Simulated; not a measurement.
# The antisite C_Si (site 1) in SiC (P6_3mc) at charge +2

How does the lattice of SiC (P6_3mc) respond to C_Si (site 1) at charge +2, and which states lie at the filling edge? The model is a cell of 108 host atoms with 1 Si taken out and 1 C put in.

Program: an electronic-structure code. Level of theory: plane-wave PAW DFT, r2SCAN; relaxation and single points of a defect supercell at fixed charge in a uniform background. Results are calculated unless marked as measured.

### Step 1. Starting point

The cell holds 108 atoms: 53 Si and 55 C. Its edges and angles: a = 9.236 Å, b = 9.236 Å, c = 15.108 Å, α = 90.0°, β = 90.0°, γ = 120.0°. It derives from SiC (space group P6_3mc). Nearest the centre at fractional (0.667, 0.667, 0.500): C101 at 0.00 Å, C71 at 1.89 Å, C107 at 1.89 Å, C59 at 1.89 Å, C104 at 1.89 Å, Si77 at 3.08 Å, Si53 at 3.08 Å, Si5 at 3.08 Å. The cell carries charge +2.

Known beforehand: the electronic dielectric constant, (7.09, 7.09, 7.35), and the static one, (10.43, 10.43, 10.95), computed on the host (DFPT, PBEsol, on the r2SCAN cell), and a cell off the functional's own equilibrium shifts the ionic part.

The cell's shortest repeat is 9.2 Å.

Spin is on, and the cell's moment is fixed at 2 μB.

### Step 2. Geometry, r2SCAN

Each atom starts 0.05 Å or so off its site in a random direction: a symmetric start keeps its symmetry, and would miss off-centre moves and Jahn–Teller distortions. Forces are taken at one point at (¼, ¼, ¼). The cell holds 2 electrons fewer than the neutral one, with a uniform background that keeps it neutral on the whole. The moment is locked at 2 μB to get this spin state; other moments, where tried, are runs of their own.

The input, qp2_M2.relax/input.yaml:

```yaml
crystal:
  lattice:
    - [3.07866498, 0.0, 0.0]
    - [-1.53933249, 2.66620208, 0.0]
    - [0.0, 0.0, 15.1078644]
  atoms:
    - { symbol: Si, position: [0.33333333, 0.66666667, 0.8329854] }
    - { symbol: Si, position: [0.66666667, 0.33333333, 0.3329854] }
    - { symbol: Si, position: [0.66666667, 0.33333333, 0.66650102] }
    - { symbol: Si, position: [0.33333333, 0.66666667, 0.16650102] }
    - { symbol: Si, position: [0.0, 0.0, 0.49972248] }
    - { symbol: Si, position: [0.0, 0.0, 0.99972248] }
    - { symbol: C, position: [0.0, 0.0, 0.87436694] }
    - { symbol: C, position: [0.0, 0.0, 0.37436694] }
    - { symbol: C, position: [0.33333333, 0.66666667, 0.70799668] }
    - { symbol: C, position: [0.66666667, 0.33333333, 0.20799668] }
    - { symbol: C, position: [0.66666667, 0.33333333, 0.54152848] }
    - { symbol: C, position: [0.33333333, 0.66666667, 0.04152848] }
  supercell: [3, 3, 1]
  defects: [{ substitution: { at: 100, symbol: C } }]
total_charge: 2
basis:
  ecutwfc: 500
  xc_grid: 2
hamiltonian:
  xc: r2scan
  pseudopotentials: { kind: paw, paw: { folder: soft_1 } }
kpoints:
  mp_grid: { grid: [1, 1, 1], shift: [0.25, 0.25, 0.25] }
magnetization:
  spin_polarized: true
  initial_magnetization: 2
  spin_locking: { lock_magnetization: hard }
scf:
  occupations: { method: fixed }
  max_iter: 60
output:
  forces: true
  charged_corrections:
    epsilon: [7.09, 7.09, 7.35]
    static_epsilon: [10.43, 10.43, 10.95]
relax:
  f_tol: 0.02
  max_steps: 80
  random_displacement: { amplitude: 0.05, seed: 2840 }
checkpoint:
  write: "../qp2_M2.relax.run"
  compress: false
  write_wavefunctions: true
  write_every: 100000
```

Command:

```console
> dft run input.yaml --threads 4 --pin off --max-ram 15073MiB --backend cpu --events-out ev --progress --plain --runs-dir out
```

Numbers of over 12 decimals in the logs are rounded to 6 here.

The program printed:

```text
[... repeated set-up lines and file paths are left out, and long positions are rounded to six places ...]
Warning: This run holds its total moment fixed (magnetization.spin_locking.lock_magnetization: hard) and mixes its density by anderson or broyden (scf.mixing.algorithm, typed or taken by auto). [...]
Engine: dft, aarch64-unknown-linux-gnu
Pseudopotentials: kind: paw
Pseudopotential: Si, paw, valence charge 4, recommended cutoff 500 eV (meta_gga), soft_1/Si.paw
Pseudopotential: C, paw, valence charge 4, recommended cutoff 500 eV (meta_gga), soft_1/C.paw
Functional definition: r2SCAN
  parameter k0 = 0.174
  parameter k1 = 0.065
  parameter a1 = 4.9479
  exchange = r2scan_x(k0 = k0, k1 = k1, a1 = a1)
  correlation = r2scan_c
Crystal: 108 atoms, lattice volume = 1116.095 Å³
Basis set: ecut = 500 eV, 28399 PW (Γ), exchange–correlation on 144×144×240 points (8 copies of the dense FFT grid, shifted against one another)
Bands: 324, of which v1, the nominal top of the filled ones, is band 215 counted from 1 (214 counted from 0)
Symmetry: 1 space group operations
k-points: 1
Non-local potential: Si, projectors of the file, l = 0: 2, l = 1: 2, l = 2: 1
Non-local potential: C, projectors of the file, l = 0: 2, l = 1: 2, l = 2: 1
PAW form: soft (Blöchl's): semilocal exchange-correlation on the pseudo side does not see the compensation charge
PAW frozen core: Si, regenerated for the run's functional (the file was generated under x = pbe(κ = 0.804, μ = 0.219515), c = pbe(β = 0.066725))
PAW frozen core: C, regenerated for the run's functional (the file was generated under x = pbe(κ = 0.804, μ = 0.219515), c = pbe(β = 0.066725))
PAW one-centre angular grid: Si, 302 points (default); XC on 160 Gauss nodes
PAW one-centre angular grid: C, 302 points (default); XC on 219 of its mesh's 2255 points in the sphere
Initial density: superposition of atomic densities (chi_scale 0.1, normalization cell)
Starting moments: Σ|m| = 2 μB on 108 of 108 sites
Initial wavefunctions: pseudopotential atomic-orbital guess
Functional: x = r2scan, c = r2scan; τ floored in thin density (d = 2e-4 eV/Å³)
SCF iter   1: F=—  HF=-47830.944353 eV  |F-HF|=—  |Δ(HF+E_count)|=         —  Δρ=7.25e-2 (↑7.25e-2 ↓7.14e-2)  dr2=2.88e2  dr2_τ=7.27e0  dr2_m=6.95e-2  M=2.000 μB ∫|m|=2.005 μB  β_m=1.20  ethr=3.10e-3  ⟨swp⟩=5.0  Hψ=2222  notcnv=0  defer=206
preconditioner: auto → Resta (q_TF=auto, 2.327 Å⁻¹)  ε∞=3.9  [insulator: Δε(μ)=0.195 eV  Ē_g=13.619 eV  n_scr=244 (ndim 8)  ℏωp=23.0 eV  f_vac=0.000  ε∞_Penn≈3.9]
spin=Collinear: Resta preconditioning applied to the charge; magnetization (m = ρ↑ − ρ↓) channel mixes plain (no charge-response kernel on spin).
SCF iter   2: F=—  HF=-47774.208730 eV  |F-HF|=—  |Δ(HF+E_count)|=    5.67e1  Δρ=4.18e-2 (↑4.18e-2 ↓4.13e-2)  dr2=9.16e1  dr2_τ=4.09e-1  dr2_m=3.70e-2  M=2.000 μB ∫|m|=2.257 μB  β_m=1.20  ethr=3.10e-3  ⟨swp⟩=3.0  Hψ=1105  notcnv=0  defer=213  κ⁻¹=1.0e0(r=1)
SCF iter   3: F=—  HF=-47757.438815 eV  |F-HF|=—  |Δ(HF+E_count)|=    1.68e1  Δρ=1.64e-2 (↑1.64e-2 ↓1.64e-2)  dr2=9.15e0  dr2_τ=3.79e-2  dr2_m=2.18e-2  M=2.000 μB ∫|m|=2.426 μB  β_m=1.20  ethr=3.10e-3  ⟨swp⟩=3.0  Hψ=1101  notcnv=0  defer=211  κ⁻¹=7.1e-2(r=2)
SCF iter   4: F=—  HF=-47758.145571 eV  |F-HF|=—  |Δ(HF+E_count)|=   7.07e-1  Δρ=1.03e-2 (↑1.03e-2 ↓1.03e-2)  dr2=2.85e0  dr2_τ=1.56e-2  dr2_m=3.51e-3  M=2.000 μB ∫|m|=2.346 μB  β_m=1.20  ethr=2.13e-3  ⟨swp⟩=3.0  Hψ=876  notcnv=0  defer=214  κ⁻¹=9.1e-3(r=3)
SCF iter   5: F=—  HF=-47758.463335 eV  |F-HF|=—  |Δ(HF+E_count)|=   3.18e-1  Δρ=5.47e-3 (↑5.44e-3 ↓5.47e-3)  dr2=7.85e-1  dr2_τ=5.43e-3  dr2_m=3.20e-3  M=2.000 μB ∫|m|=2.282 μB  β_m=1.20  ethr=6.62e-4  ⟨swp⟩=1.5  Hψ=446  notcnv=0  defer=214  κ⁻¹=5.2e-3(r=4)
SCF iter   6: F=—  HF=-47758.614896 eV  |F-HF|=—  |Δ(HF+E_count)|=   1.52e-1  Δρ=1.31e-3 (↑1.13e-3 ↓1.31e-3)  dr2=1.30e-1  dr2_τ=5.90e-4  dr2_m=8.97e-4  M=2.000 μB ∫|m|=2.267 μB  β_m=1.20  ethr=1.83e-4  ⟨swp⟩=3.0  Hψ=878  notcnv=0  defer=214  κ⁻¹=2.3e-4(r=5)
SCF iter   7: F=—  HF=-47758.619211 eV  |F-HF|=—  |Δ(HF+E_count)|=   4.32e-3  Δρ=7.97e-4 (↑5.57e-4 ↓7.97e-4)  dr2=5.51e-2  dr2_τ=2.31e-4  dr2_m=8.05e-4  M=2.000 μB ∫|m|=2.273 μB  β_m=1.20  ethr=3.01e-5  ⟨swp⟩=2.5  Hψ=661  notcnv=0  defer=214  κ⁻¹=9.3e-5(r=6)
SCF iter   8: F=—  HF=-47758.617650 eV  |F-HF|=—  |Δ(HF+E_count)|=   1.56e-3  Δρ=4.25e-4 (↑4.25e-4 ↓4.24e-4)  dr2=5.30e-3  dr2_τ=3.47e-5  dr2_m=2.95e-5  M=2.000 μB ∫|m|=2.274 μB  β_m=1.20  ethr=1.28e-5  ⟨swp⟩=2.5  Hψ=570  notcnv=0  defer=214  κ⁻¹=2.2e-5(r=7)
SCF iter   9: F=—  HF=-47758.618201 eV  |F-HF|=—  |Δ(HF+E_count)|=   5.50e-4  Δρ=2.45e-4 (↑2.43e-4 ↓2.45e-4)  dr2=1.77e-3  dr2_τ=1.12e-5  dr2_m=8.24e-6  M=2.000 μB ∫|m|=2.276 μB  β_m=1.20  ethr=1.23e-6  ⟨swp⟩=2.0  Hψ=835  notcnv=0  defer=214  κ⁻¹=2.8e-6(r=8)
SCF iter  10: F=—  HF=-47758.618749 eV  |F-HF|=—  |Δ(HF+E_count)|=   5.49e-4  Δρ=7.75e-5 (↑7.67e-5 ↓7.75e-5)  dr2=1.80e-4  dr2_τ=2.26e-6  dr2_m=4.53e-6  M=2.000 μB ∫|m|=2.273 μB  β_m=1.20  ethr=4.12e-7  ⟨swp⟩=2.0  Hψ=761  notcnv=0  defer=214  κ⁻¹=2.3e-6(r=8)
SCF iter  11: F=—  HF=-47758.618851 eV  |F-HF|=—  |Δ(HF+E_count)|=   1.01e-4  Δρ=2.28e-5 (↑2.28e-5 ↓2.28e-5)  dr2=2.23e-5  dr2_τ=1.29e-7  dr2_m=4.48e-7  M=2.000 μB ∫|m|=2.273 μB  β_m=1.20  ethr=4.19e-8  ⟨swp⟩=2.5  Hψ=960  notcnv=0  defer=214  κ⁻¹=4.1e-6(r=8)
SCF iter  12: F=—  HF=-47758.618848 eV  |F-HF|=—  |Δ(HF+E_count)|=   2.19e-6  Δρ=1.25e-5 (↑1.25e-5 ↓1.25e-5)  dr2=5.05e-6  dr2_τ=3.34e-8  dr2_m=4.49e-8  M=2.000 μB ∫|m|=2.274 μB  β_m=1.20  ethr=2.33e-9  ⟨swp⟩=3.5  Hψ=1515  notcnv=0  κ⁻¹=6.2e-6(r=8)
SCF iter  13: F=-47758.618847 eV  HF=-47758.618847 eV  |F-HF|=3.82e-7  |Δ(HF+E_count)|=   1.16e-6  Δρ=7.40e-6 (↑7.35e-6 ↓7.40e-6)  dr2=1.70e-6  dr2_τ=1.21e-8  dr2_m=1.58e-8  M=2.000 μB ∫|m|=2.274 μB  ethr=1.17e-9  ⟨swp⟩=3.0  Hψ=1375  notcnv=0
SCF 1 converged in 13 iterations: F = -47758.618847 eV  dr2 = 1.70e-6
  greatest PAW one-centre occupation: 0.669 electrons in one spin orbital (limit 2), on the C atom at site 67 (counted from 0), in its partial waves of l = 0
relax step   1: F+E_penalty+E_count = -47758.61884681 eV  Δ(F+E_penalty+E_count) = +0.000e0 eV  max|allowed force component| = 2.390e0 eV/Å  Δτ_max = 0.0000 Å  (13 SCF iters, dr2 threshold 1.00e-5 eV, accepted)
[... the SCF cycles and remarks between the steps are left out from here to the last step ...]
relax step   2: F+E_penalty+E_count = -47761.88221399 eV  Δ(F+E_penalty+E_count) = -3.263e0 eV  max|allowed force component| = 1.446e0 eV/Å  Δτ_max = 0.1534 Å  (9 SCF iters, dr2 threshold 1.00e-4 eV, accepted)
relax step   3: F+E_penalty+E_count = -47762.90400414 eV  Δ(F+E_penalty+E_count) = -1.022e0 eV  max|allowed force component| = 1.580e-1 eV/Å  Δτ_max = 0.0993 Å  (7 SCF iters, dr2 threshold 1.00e-4 eV, accepted)
relax step   4: F+E_penalty+E_count = -47762.91186826 eV  Δ(F+E_penalty+E_count) = -7.864e-3 eV  max|allowed force component| = 8.103e-2 eV/Å  Δτ_max = 0.0161 Å  (8 SCF iters, dr2 threshold 1.56e-6 eV, accepted)
relax step   5: F+E_penalty+E_count = -47762.91269580 eV  Δ(F+E_penalty+E_count) = -8.275e-4 eV  max|allowed force component| = 2.248e-2 eV/Å  Δτ_max = 0.0049 Å  (7 SCF iters, dr2 threshold 4.10e-7 eV, accepted)
SCF iter   1: F=—  HF=-47762.913203 eV  |F-HF|=—  |Δ(HF+E_count)|=         —  Δρ=2.53e-5 (↑2.18e-5 ↓2.53e-5)  dr2=2.67e-5  dr2_τ=6.11e-6  dr2_m=3.00e-7  M=2.000 μB ∫|m|=2.282 μB  β_m=1.20  ethr=5.52e-8  ⟨swp⟩=4.0  Hψ=1226  notcnv=0  defer=214
SCF iter   2: F=—  HF=-47762.912760 eV  |F-HF|=—  |Δ(HF+E_count)|=   4.42e-4  Δρ=1.66e-5 (↑1.65e-5 ↓1.66e-5)  dr2=1.21e-5  dr2_τ=1.75e-8  dr2_m=1.05e-8  M=2.000 μB ∫|m|=2.282 μB  β_m=1.20  ethr=6.21e-9  ⟨swp⟩=2.0  Hψ=772  notcnv=0  defer=206  κ⁻¹=1.0e0(r=1)
SCF iter   3: F=—  HF=-47762.912758 eV  |F-HF|=—  |Δ(HF+E_count)|=   2.26e-6  Δρ=8.51e-6 (↑8.51e-6 ↓8.36e-6)  dr2=2.97e-6  dr2_τ=6.33e-9  dr2_m=5.25e-9  M=2.000 μB ∫|m|=2.282 μB  β_m=1.20  ethr=2.82e-9  ⟨swp⟩=2.0  Hψ=762  notcnv=0  defer=206  κ⁻¹=2.0e-1(r=2)
SCF iter   4: F=—  HF=-47762.912757 eV  |F-HF|=—  |Δ(HF+E_count)|=   4.11e-7  Δρ=3.49e-6 (↑3.46e-6 ↓3.49e-6)  dr2=4.37e-7  dr2_τ=2.13e-9  dr2_m=2.19e-9  M=2.000 μB ∫|m|=2.282 μB  β_m=1.20  ethr=6.92e-10  ⟨swp⟩=2.0  Hψ=818  notcnv=0  defer=206  κ⁻¹=5.3e-2(r=3)
SCF iter   5: F=-47762.912757 eV  HF=-47762.912757 eV  |F-HF|=1.06e-8  |Δ(HF+E_count)|=   1.32e-8  Δρ=1.56e-6 (↑1.52e-6 ↓1.56e-6)  dr2=9.72e-8  dr2_τ=3.46e-10  dr2_m=2.61e-10  M=2.000 μB ∫|m|=2.282 μB  ethr=2.33e-11  ⟨swp⟩=2.0  Hψ=1850  notcnv=0
SCF 6 converged in 5 iterations: F = -47762.912757 eV  dr2 = 9.72e-8
relax step   6: F+E_penalty+E_count = -47762.91275739 eV  Δ(F+E_penalty+E_count) = -6.159e-5 eV  max|allowed force component| = 9.217e-3 eV/Å  Δτ_max = 0.0009 Å  (5 SCF iters, accepted)
NSCF: frozen V_eff on 1 k-points
the band table was solved once a step of the walk had ended and its energy, with any forces and stress, was formed, with the checks that follow a solve (3425 applications of the Hamiltonian). They found nothing against the state; [...]
iter 1 solved again at ethr=2.25e-11 eV; its pass at ethr=3.10e-3 eV (dr2=9.69e-8 eV) is discarded
SCF iter   1: F=—  HF=-47762.912757 eV  |F-HF|=—  |Δ(HF+E_count)|=         —  Δρ=1.56e-6 (↑1.52e-6 ↓1.56e-6)  dr2=9.71e-8  dr2_τ=3.46e-10  dr2_m=2.60e-10  M=2.000 μB ∫|m|=2.282 μB  β_m=1.20  ethr=2.25e-11  ⟨swp⟩=1.0  Hψ=1800  notcnv=0
SCF iter   2: F=-47762.912757 eV  HF=-47762.912757 eV  |F-HF|=8.11e-9  |Δ(HF+E_count)|=   7.68e-9  Δρ=1.17e-6 (↑1.17e-6 ↓1.17e-6)  dr2=4.44e-8  dr2_τ=1.80e-10  dr2_m=2.86e-11  M=2.000 μB ∫|m|=2.282 μB  ethr=2.25e-11  ⟨swp⟩=3.0  Hψ=1328  notcnv=0
SCF 7 converged in 2 iterations: F = -47762.912757 eV  dr2 = 4.44e-8
NSCF: frozen V_eff on 1 k-points
the band table was solved once a step of the walk had ended and its energy, with any forces and stress, was formed, with the checks that follow a solve (2088 applications of the Hamiltonian). They found nothing against the state; [...]
SCF converged after 2 iterations
Stability not checked: this state was not tested for a lower state beside it, because the mixer in use, unlike msr1, does not test its closes by its own steps (another_mixer; see scf.mixing.algorithm and scf.lower_state_search)
Magnetization: 2.0000 μB (216.0000 up, 214.0000 down)
Absolute magnetization: 2.2878 μB (∫|ρ↑−ρ↓|, with the PAW one-centre terms)
Spin contamination: 0.0018 ħ² per cell (⟨S²⟩ above its minimum at these occupations)
Per-site moments (μB) at R_I (Å): [(0.000693331, 0.777537), (0.000709607, 0.776262), (0.00101849, 0.777100), [... 105 left out ...]
Free energy (F): -47762.912757 eV
Harris-Foulkes:  -47762.912757 eV  (|F-HF|=8.11e-9)
Internal energy: -47762.912757 eV  (E = F + TS)
E sigma→0 (E₀):  -47762.912757 eV
Fermi energy:    9.008798 (↑ 9.021754, ↓ 8.844574) eV
--- Per-component energies (eV) ---
  E_band       = 1310.665754
  E_kinetic    = 7178.787032
  E_local      = -5216.723444  (includes V_loc(G=0)·N_el)
  E_nonlocal   = 2372.508983
  E_hartree    = 1755.334830
  E_xc         = -5435.801693
  E_vxc        = -6324.993526  (∫ρ·V_xc dr)
  E_paw        = -33052.095069  (= ΣΔE_a)
  E_vpaw       = -504.804042  (= ΣTr[D̂ρ^β])
  E_aug_tail   = 0.000793  (compensation charges beyond the density's cutoff)
  E_vtau       = 295.220394  (kinetic-family band-sum trace: ∫τ·v_τ [+ j·A + Jᵃ·Aᵃ] dr)
  E_ewald      = -15359.510672
  E_core_change = -5.413518  (= ΣΔE_core)
  E_smearing   = -0.000000  (= −TS)
  E_closure    = -0.000000  (closes the sum)
  E_deformation_potential = 35.931450  (in the stress; not in F)
  Σ components = -47762.912757   (vs F -47762.912757, Δ=0.00e0)
--- Forces (eV/Å), atoms counted from 1 ---
  atom   1  Si    -0.00009335     0.00051864     0.00006041
  atom   2  Si    -0.00004946    -0.00009504    -0.00039994
  [... 2 atoms left out ...]
  atom   5  Si    -0.00032738    -0.00020073    -0.00097453
  [... 47 atoms left out ...]
  atom  53  Si    -0.00034019    -0.00062711    -0.00106116
  [... 5 atoms left out ...]
  atom  59  C     -0.00183391     0.00712397    -0.00042153
  [... 5 atoms left out ...]
  atom  65  Si     0.00374058    -0.00005819    -0.00072126
  [... 5 atoms left out ...]
  atom  71  C     -0.00925975     0.00546393     0.00395630
  [... 5 atoms left out ...]
  atom  77  Si     0.00239229    -0.00360320    -0.00136911
  [... 11 atoms left out ...]
  atom  89  Si     0.00103322    -0.00234643    -0.00125007
  [... 11 atoms left out ...]
  atom 101  C      0.00874447    -0.00813901    -0.00371772
  [... 2 atoms left out ...]
  atom 104  C      0.00054751     0.00061916     0.00542020
  [... 2 atoms left out ...]
  atom 107  C     -0.00326877    -0.00002087    -0.00046923
  [... 1 atom left out ...]
  max |Σ_I F_I| component: 5.35e-2 eV/Å
--- Charged-cell corrections in eV (Makov–Payne, q = +2.000 e, ε = [10.430, 10.430, 10.950]) ---
  F (periodic)     = -47762.912757  (uncorrected; the corrections below are reported, never added to it)
  E_corr1          = +0.666091  (monopole, q²α_M/2ε̄L, of the cell on which ε is isotropic)
  F Makov-Payne    = -47762.246667  (F + E_corr1; no measured alignment; for a localised charge, not one spread in a band: unchecked)
  no potential alignment in this run, which stands beside a crystal: run the host's input off dft write-host-input, and read the two finished runs by dft place-levels (neither reads a slab, a wire or a sheet, whose cell leaves a vacuum)
--- Band table (eV) ---
  k-point 0 ↑: bands = ["-6.7271", "-6.3522", "-6.1360", "-6.0049", [... 316 left out ...] "17.9710", "18.0003", "18.0271", "18.0614"]
  k-point 0 ↓: bands = ["-6.6917", "-6.3232", "-6.1056", "-5.9747", [... 316 left out ...] "17.9977", "18.0218", "18.0491", "18.0835"]
--- Relaxed structure (6 steps of the walk, 6 accepted, 0 SCFs on fresh bases) ---
  F+E_penalty+E_count = -47762.91275739 eV   max|allowed force component| = 9.217e-3 eV/Å
  atoms:
    - { symbol: Si, position: [0.112479, 0.221576, 0.833031] }
    - { symbol: Si, position: [0.221015, 0.112936, 0.333259] }
    [... 2 atoms left out ...]
    - { symbol: Si, position: [-0.005085, -0.001517, 0.499045] }
    [... 47 atoms left out ...]
    - { symbol: Si, position: [0.335436, 0.338956, 0.499074] }
    [... 5 atoms left out ...]
    - { symbol: C, position: [0.566948, 0.469361, 0.537198] }
    [... 5 atoms left out ...]
    - { symbol: Si, position: [0.335809, 0.665705, 0.499212] }
    [... 5 atoms left out ...]
    - { symbol: C, position: [0.566111, 0.767578, 0.537298] }
    [... 5 atoms left out ...]
    - { symbol: Si, position: [0.668013, -0.001887, 0.499206] }
    [... 11 atoms left out ...]
    - { symbol: Si, position: [0.668124, 0.338707, 0.499181] }
    [... 11 atoms left out ...]
    - { symbol: C, position: [0.666904, 0.667182, 0.499891] }
    [... 2 atoms left out ...]
    - { symbol: C, position: [0.665922, 0.667980, 0.388244] }
    [... 2 atoms left out ...]
    - { symbol: C, position: [0.864031, 0.766516, 0.537148] }
    [... 1 atom left out ...]
```

Elapsed: 6.9 min, on 4 threads of Arm Neoverse V2, shared host; peak memory 5.2 GiB.

Relaxation path:

| step | energy less that of the first step (eV) | largest force component (eV/Å) |
| --- | --- | --- |
| 1 | 0.0000 | 2.3899 |
| 2 | -3.2634 | 1.4458 |
| 3 | -4.2852 | 0.1580 |
| 4 | -4.2930 | 0.0810 |
| 5 | -4.2938 | 0.0225 |
| 6 | -4.2939 | 0.0092 |

The atoms that moved most (Å, from the sites as typed, ahead of the random displacement, the mean shift of all atoms taken out):

| atom | dx | dy | dz | length |
| --- | --- | --- | --- | --- |
| C107 | -0.176 | -0.093 | -0.068 | 0.211 |
| C104 | -0.012 | 0.007 | 0.208 | 0.209 |
| C59 | -0.009 | 0.196 | -0.067 | 0.207 |
| C71 | 0.146 | -0.085 | -0.065 | 0.181 |
| Si50 | -0.018 | 0.027 | 0.053 | 0.063 |
| Si98 | -0.032 | 0.003 | 0.053 | 0.061 |
| Si62 | -0.002 | 0.002 | 0.053 | 0.053 |
| Si63 | 0.035 | -0.019 | -0.034 | 0.052 |

The largest force component ends at 0.0092 eV/Å, within the tolerance of 0.02 eV/Å. The energy fell by 4.29 eV, counted from the randomly displaced start.

Neighbours of C101 at the end:

| atom | distance (Å) |
| --- | --- |
| C107 | 1.674 |
| C59 | 1.680 |
| C104 | 1.687 |
| C71 | 1.706 |
| Si50 | 3.025 |
| Si98 | 3.025 |
| Si63 | 3.032 |
| Si99 | 3.035 |
| Si51 | 3.035 |
| Si29 | 3.039 |
| Si89 | 3.039 |
| Si62 | 3.043 |
| Si5 | 3.045 |
| Si53 | 3.047 |
| Si65 | 3.051 |
| Si77 | 3.051 |

Among the atoms that came to bonding distance: C59–C101 1.68 Å (from 1.89); C71–C101 1.71 Å (from 1.89); C104–C101 1.69 Å (from 1.89).

[end of part 1 of 2]

[Logs are printed without paths, hosts, clocks, repeated set-up lines and the standing remarks that a program may print on its own settings, such as how far it seeks lower states.]

[Hosts, paths, dates, database ids (printed as entryN), source tags and the programs' standing remarks are cut or masked in the printed files.]

[A defect's name tells the site on which it was built; relaxed atoms can leave that site.]

[For some hosts the program warned that the k-mesh of the response run may be too coarse for force constants and the static dielectric constant; such warnings are not shown here.]
